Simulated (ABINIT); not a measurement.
SiC (Moissanite), treated twice.

```xyz
4
Lattice="3.0760 0.0000 0.0000 -1.5380 2.6639 0.0000 0.0000 0.0000 5.0480" Properties=species:S:1:pos:R:3 pbc="T T T"
Si    0.0000    1.7759    0.0000
Si    1.5380    0.8880    2.5240
C     0.0000    1.7759    1.9435
C     1.5380    0.8880    4.4675
```

The cell and positions come from the Crystallography Open Database and are kept as given unless a step says otherwise.

The first (ABINIT, G0W0 on LDA, norm-conserving files, 3×3×2 mesh, 58 bands, screening to 130.6 eV, Godby-Needs plasmon pole) moved the gap on the mesh from 2.22 eV to 2.81 eV.

Q: What gap does the second give (ABINIT, evGW on LDA, norm-conserving files, 3×3×2 mesh, 58 bands, screening to 130.6 eV, Godby-Needs plasmon pole, carried to self-consistency)?

3.06 eV, that is +0.25 eV from the first. Updating W too weakens the screening and widens the gap further.

The 3×3×2 mesh is coarse for this cell, which bears on the long-range parts of exchange and screening.

In the updated screening the q = 0 part is built from Kohn-Sham bands under a rigid shift, the other q from the quasiparticle levels.

Wall times in the study that this comes from, which may hold more runs than are used here (ABINIT, LDA, SiC, 4 atoms, cutoff 37 Ha), all on 4 MPI ranks of Arm Neoverse N1, shared host:

| run | k-mesh | bands | screening cutoff | frequencies | runs | wall time |
| --- | --- | --- | --- | --- | --- | --- |
| SCF | 6×6×4 | – | – | – | 1 | 12 s |
| states at fixed density | 3×3×2 | 62 | – | – | 1 | 15 s |
| screening | 3×3×2 | 58 | 4.8 Ha | plasmon pole | 1 | 7 s |
| G0W0 self-energy | 3×3×2 | 58 | 4.8 Ha | plasmon pole | 1 | 6.3 s |
| screening, one cycle | 3×3×2 | 58 | 4.8 Ha | plasmon pole | 6 | 4.8 to 5.4 s each |
| evGW self-energy, one cycle | 3×3×2 | 58 | 4.8 Ha | plasmon pole | 3 | 27 s each |

Each time is that of one step. Some steps read the files of earlier runs, which need not all be listed here.

[Paths, hosts, dates, memory and timing lines, banners, echoed tables and standing remarks are left out of the program output.]

[Logs are printed without paths, hosts, clocks, repeated set-up lines and the standing remarks that a program may print on its own settings, such as how far it seeks lower states.]

[Runs of the session that timed out or met a known fault of the program may be left out.]

[Hosts, paths, dates, database ids (printed as entryN), source tags and the programs' standing remarks are cut or masked in the printed files.]

[G0W0 gaps are taken among the corrected bands and points alone; a level outside them can change the order at an edge.]

[Where the unnamed code stands beside ABINIT at settings called matched, ABINIT's density can come from a denser mesh and the files from another edition; pairs whose starting gaps differed by over 0.03 eV were left out, so agreement reads better than it is.]
